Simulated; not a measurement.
# Bilayer T-PbI2: surface electronic structure, part 3 of 3

How far below the vacuum do the levels of bilayer T-PbI2 lie, and where along the normal do they sit?

DFT, PBEsol, plane-wave PAW, default files, scalar-relativistic (the session's first sound run).

So far, ionisation potential, upper face (eV): step 2 (relaxation) 6.20; step 3 (layer-resolved bands, DOS and potential) 6.20.

### 4. With spin–orbit coupling

This step: DFT, PBEsol, plane-wave PAW, default files, with spin-orbit coupling.

Spin–orbit coupling splits and shifts levels of heavy atoms, so the bands are solved again with spinors.

Input file input.yaml:

```yaml
crystal:
  lattice:
    - [4.5549999999, 0.0, 0.0]
    - [-2.2774999999, 3.9447457141, 0.0]
    - [0.0, 0.0, 25.67481]
  atoms:
    - { symbol: I, position: [0.3333333333, 0.6666666667, 0.6998438767] }
    - { symbol: Pb, position: [0.0, 0.0, 0.6283466554] }
    - { symbol: I, position: [0.6666666667, 0.3333333333, 0.5571804308] }
    - { symbol: I, position: [0.3333333333, 0.6666666667, 0.4428195692] }
    - { symbol: Pb, position: [0.0, 0.0, 0.3716533446] }
    - { symbol: I, position: [0.6666666667, 0.3333333333, 0.3001561233] }
kpoints:
  mp_grid: { grid: [6, 6, 1] }
  band_path:
    path:
      - [0.3333333333333, 0.3333333333333, 0.0]
      - [0.0, 0.0, 0.0]
      - [0.5, 0.0, 0.0]
      - [0.3333333333333, 0.3333333333333, 0.0]
    npoints: 20
scf:
  occupations: { method: fermi_dirac, width: 0.02 }
  n_extra_bands: 28
hamiltonian:
  xc: pbesol
  pseudopotentials: { kind: paw_fr }
output:
  forces: true
  write_potential: true
  volumetric_format: []
  fatbands: true
magnetization:
  noncollinear: true
  spin_orbit: true
```

Started as:

```console
$ dft run input.yaml --threads 4 --pin off --max-ram 12288MiB --backend cpu --events-out ev --progress --plain --runs-dir out
```

Numbers of over 12 decimals in the logs are rounded to 6 here.

What it wrote:

```text
[...]
non-collinear run that drives no moment, with spin-orbit: no starting moment large enough to seed its density (crystal.atoms[].spin), no starting occupations that ask for one, no magnetisation constraint and no magnetic field, so the semilocal B_xc is pinned to zero
Crystal: 6 atoms, lattice volume = 461.333 Å³
Basis set: ecut = 420 eV, 9043 PW (Γ), exchange–correlation on 64×64×360 points (8 copies of the dense FFT grid, shifted against one another)
Bands: 124, of which v1, the nominal top of the filled ones, is band 96 counted from 1 (95 counted from 0)
Symmetry: 12 space group operations + 12 with time reversal
[...]
k-points: 7 of 36
Projection manifold: j_resolved (fully-relativistic pseudo-atomic orbitals)
[...]
SCF iter   1: F=—  HF=-53329.990353 eV  |F-HF|=—  |Δ(HF+E_count)|=         —  Δρ=9.44e-3  dr2=9.75e-1  dr2_m=0.00e0 (ungated)  ethr=1.01e-3  |M|=0.00e0 ∫|m|=0.00e0 μB  |m|>n=0.0e0 m-floor=0.0e0 τ_xc=0.0e0  β_m=0.30  ⟨swp⟩=8.4  Hψ=3074  notcnv=0  defer=22
[...]
spin=Noncollinear: Resta preconditioning applied to the charge; magnetization (m_x, m_y, m_z) channels mix plain (no charge-response kernel on spin).
SCF iter   2: F=—  HF=-53329.787955 eV  |F-HF|=—  |Δ(HF+E_count)|=   2.02e-1  Δρ=5.81e-3  dr2=2.61e-1  dr2_m=0.00e0 (ungated)  ethr=1.01e-3  |M|=0.00e0 ∫|m|=0.00e0 μB  |m|>n=0.0e0 m-floor=0.0e0 τ_xc=0.0e0  β_m=0.46  ⟨swp⟩=3.0  Hψ=548  notcnv=0  defer=136
[...]
SCF iter   9: F=-53329.738007 eV  HF=-53329.738007 eV  |F-HF|=2.21e-9  |Δ(HF+E_count)|=   1.32e-7  Δρ=1.00e-6  dr2=5.07e-9  dr2_m=0.00e0 (ungated)  ethr=1.04e-10  |M|=0.00e0 ∫|m|=0.00e0 μB  |m|>n=0.0e0 m-floor=0.0e0 τ_xc=0.0e0  ⟨swp⟩=24.3  Hψ=4257  notcnv=0
SCF 1 converged in 9 iterations: F = -53329.738007 eV  dr2 = 5.07e-9
[...]
SCF converged after 9 iterations
Magnetization: |M| = 0.0000 μB,  M = (+0.0000, +0.0000, +0.0000) μB
Absolute magnetization: 0.0000 μB (∫|m|)
  site 0: m = (+0.0000, +0.0000, +0.0000) μB, |m| = 0.0000 μB  (R = 1.32 Å)
  site 1: m = (+0.0000, +0.0000, +0.0000) μB, |m| = 0.0000 μB  (R = 1.32 Å)
  site 2: m = (+0.0000, +0.0000, +0.0000) μB, |m| = 0.0000 μB  (R = 1.32 Å)
  site 3: m = (+0.0000, +0.0000, +0.0000) μB, |m| = 0.0000 μB  (R = 1.32 Å)
  site 4: m = (+0.0000, +0.0000, +0.0000) μB, |m| = 0.0000 μB  (R = 1.32 Å)
  site 5: m = (+0.0000, +0.0000, +0.0000) μB, |m| = 0.0000 μB  (R = 1.32 Å)
Free energy (F): -53329.738007 eV
[...]
Internal energy: -53329.738007 eV  (E = F + TS)
E sigma→0 (E₀):  -53329.738007 eV
Fermi energy:    0.770787 eV
[...]
--- Forces (eV/Å), atoms counted from 1 ---
  atom   1  I      0.00000000    -0.00000000     0.07870473
  atom   2  Pb     0.00000000     0.00000000     0.05527839
  atom   3  I     -0.00000000     0.00000000    -0.00511900
  atom   4  I      0.00000000    -0.00000000     0.00511900
  atom   5  Pb    -0.00000000    -0.00000000    -0.05527839
  atom   6  I     -0.00000000     0.00000000    -0.07870473
  max |Σ_I F_I| component: 2.78e-17 eV/Å
--- Band table (eV; the first three rows and the last of 7) ---
  k-point 0: bands = [... 92 lower, -0.5141, -0.5141, 0.0445, 0.0445, 1.4953, 1.4953, 1.6363, 1.6363, ... 24 higher]
  k-point 1: bands = [... 92 lower, -0.2574, -0.2574, -0.0396, -0.0396, 1.9966, 1.9966, 2.2141, 2.2141, ... 24 higher]
  k-point 2: bands = [... 92 lower, -0.4634, -0.4634, -0.2188, -0.2188, 2.3918, 2.3918, 2.6781, 2.6781, ... 24 higher]
  k-point 6: bands = [... 92 lower, -0.5777, -0.5777, -0.0812, -0.0812, 2.8637, 2.8637, 3.4370, 3.4370, ... 24 higher]
```

Elapsed: 10 min, on 4 threads of Arm Neoverse V1, shared host; peak memory 5 GiB.

This step gave:

```
free energy                                                         : -53329.7380 eV
Fermi energy                                                        : 0.7708 eV
gap on the k-mesh                                                   : 1.451 eV
gap on the path                                                     : 1.451 eV
least direct gap on the path                                        : 1.451 eV
valence top on path                                                 : 0 eV
ionisation potential, upper face                                    : 5.998 eV
upper vacuum level less the lowest empty level (Kohn–Sham affinity) : 4.547 eV
ionisation potential, lower face                                    : 5.998 eV
```

Electronic bands along the path, in eV, zero at the valence-band maximum; v1 is the highest filled band, c1 the lowest empty one:

| point | v4 | v3 | v2 | v1 | c1 | c2 | c3 | c4 |
| --- | --- | --- | --- | --- | --- | --- | --- | --- |
| K | -0.62 | -0.62 | -0.13 | -0.13 | 2.82 | 2.82 | 3.39 | 3.39 |
| halfway | -0.26 | -0.26 | -0.24 | -0.24 | 2.52 | 2.52 | 2.56 | 2.56 |
| Γ | -0.56 | -0.56 | 0.00 | 0.00 | 1.45 | 1.45 | 1.59 | 1.59 |
| halfway | -0.47 | -0.47 | -0.12 | -0.12 | 2.18 | 2.18 | 2.49 | 2.49 |
| M | -0.65 | -0.65 | -0.39 | -0.39 | 2.46 | 2.46 | 2.68 | 2.68 |
| halfway | -0.45 | -0.45 | -0.34 | -0.34 | 2.78 | 2.78 | 2.97 | 2.97 |
| K | -0.62 | -0.62 | -0.13 | -0.13 | 2.82 | 2.82 | 3.39 | 3.39 |

Side by side:

```csv
quantity,this run,base run,difference
"ionisation potential, upper face (eV)",5.998,6.2034,-0.205
upper vacuum level less the lowest empty level (Kohn–Sham affinity) (eV),4.5472,3.9848,0.562
gap on the k-mesh (eV),1.4508,2.2186,-0.768
```

The two runs differ clearly in the gap on the k-mesh: 1.45 eV against 2.22 eV.

### 5. Outcome

| Item | Value |
| --- | --- |
| ionisation potential | 6.20 eV |
| electron affinity (Kohn–Sham) | 3.98 eV |

The valence top of bilayer T-PbI2 lies 6.20 eV below the vacuum and the lowest empty level 3.98 eV without spin–orbit coupling (6.00 and 4.55 eV with it). The gap on the path is nearly direct (the least direct gap, at Γ, is within 0.03 eV); with spin–orbit coupling it is direct at Γ, 1.45 eV. At 21.2 eV the valence spectrum has its highest listed peak within 9.85 eV at 1.1 eV (I 5p). At 1486.7 eV the valence spectrum has its highest listed peaks within 13 eV at 1.0 eV (I 5p), 7.2 eV (Pb 6s) and 11.5 eV (I 5s), and the deeper Pb 5d line at 15.9 eV is higher still (without the spin–orbit splitting that a measurement shows). The shell named is the one with most of the intensity, cross sections included, not always the one with most states there. With spin-orbit coupling on, the ionisation potential moves from 6.20 to 6.00 eV. The in-plane lattice is the parent's, not this functional's own, and band edges are sensitive to such strain. Semilocal functionals put filled localised shells such as Pb 5d too near the top of the filled states. The affinity uses the Kohn–Sham gap, which is too small, so the true affinity is lower and the true ionisation potential usually higher.

[Logs are printed without paths, hosts, clocks, repeated set-up lines and the standing remarks that a program may print on its own settings, such as how far it seeks lower states.]

[Hosts, paths, dates, database ids (printed as entryN), source tags and the programs' standing remarks are cut or masked in the printed files.]

[Maps of the electrostatic potential energy from the program leave out the sawtooth potential of an applied field or a dipole correction, so their vacuum need not be flat; work functions include it.]
